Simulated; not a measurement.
GdB2Rh3, space group P6/mmm: magnon branches.

Computed with an electronic-structure code: PBEsol with U = 6 eV on Gd f; plane-wave spin-polarised DFT, collinear, default PAW files, exchange couplings from one run's states. Run with cutoff 420 eV, 8×8×12 k-mesh, Fermi-Dirac occupations, smearing width 0.1 eV, search for lower states off, 8×8×12 mesh for the sums, bands up to c114, strain -0.04, strain kind isotropic, PAW set soft 2, starting moments 7.1 0 0 0 0 0 μB. The run is spin-polarised, with a total moment of 7.19 μB a cell. The program's warnings: filled band counts differ across k points. Functional: PBEsol with U = 6 eV on Gd f. The state is ferromagnetic and need not be the lowest. Couplings at constrained moments. Couplings of f moments are uncertain: rigid ones can be several times the constrained ones, and both can miss. The cell is a database entry; whether it is the phase that this substance takes at low temperature was not checked, so the results belong to this structure alone. The program's own search for lower states was off in the run that this rests on.

Adiabatic magnons with no anisotropy gap and no damping. Magnon branches along the path, in meV:

| point | branch 1 |
| --- | --- |
| Γ | 0.0 |
| 0.45 of the way | 1.5 |
| M | 3.2 |
| 0.55 of the way | 3.4 |
| K | 3.6 |
| 0.45 of the way | 2.4 |
| Γ | 0.0 |
| 0.45 of the way | 10.2 |
| A | 15.1 |
| 0.55 of the way | 14.6 |
| L | 14.2 |
| 0.45 of the way | 14.2 |
| H | 14.2 |

The magnon branches as a text plot (rows in meV):

```
   14.8 |                                      ********
   14.2 |                                    **        **********
   13.5 |
   12.9 |                                   *
   12.3 |
   11.6 |                                  *
   11.0 |
   10.4 |                                **
    9.8 |
    9.1 |
    8.5 |                               *
    7.9 |
    7.2 |
    6.6 |
    6.0 |
    5.4 |                              *
    4.7 |
    4.1 |
    3.5 |        ***********
    2.8 |       *           *        **
    2.2 |     **             *
    1.6 |    *                **
    0.9 |  **                   *   *
    0.3 |**                      ***
         Γ        M     K          Γ             A         L    H
```

Question: What does this show?

On this path the spectrum ends at 15.1 meV (at A). No branch goes negative on this path. Without anisotropy a common turn of all spins costs nothing, so the lowest branch starts at zero at Γ. It rises as q², as in a ferromagnet.

The run (SCF, exchange couplings and bands, PBEsol+U, spin-polarised, GdB2Rh3, 6 atoms, k-mesh 8×8×12, cutoff 420 eV) took 9 min on 4 threads of Arm Neoverse V2, shared host.

[Logs and program files are shortened in this print: banners, set-up blocks, solver, clock and traceback lines can be left out without a mark of their own.]

[Logs are printed without paths, hosts, clocks, repeated set-up lines and the standing remarks that a program may print on its own settings, such as how far it seeks lower states.]

[Hosts, paths, dates, database ids (printed as entryN), source tags and the programs' standing remarks are cut or masked in the printed files.]

[Where a cell is said to come from a database of computed structures, the database is the Materials Project.]
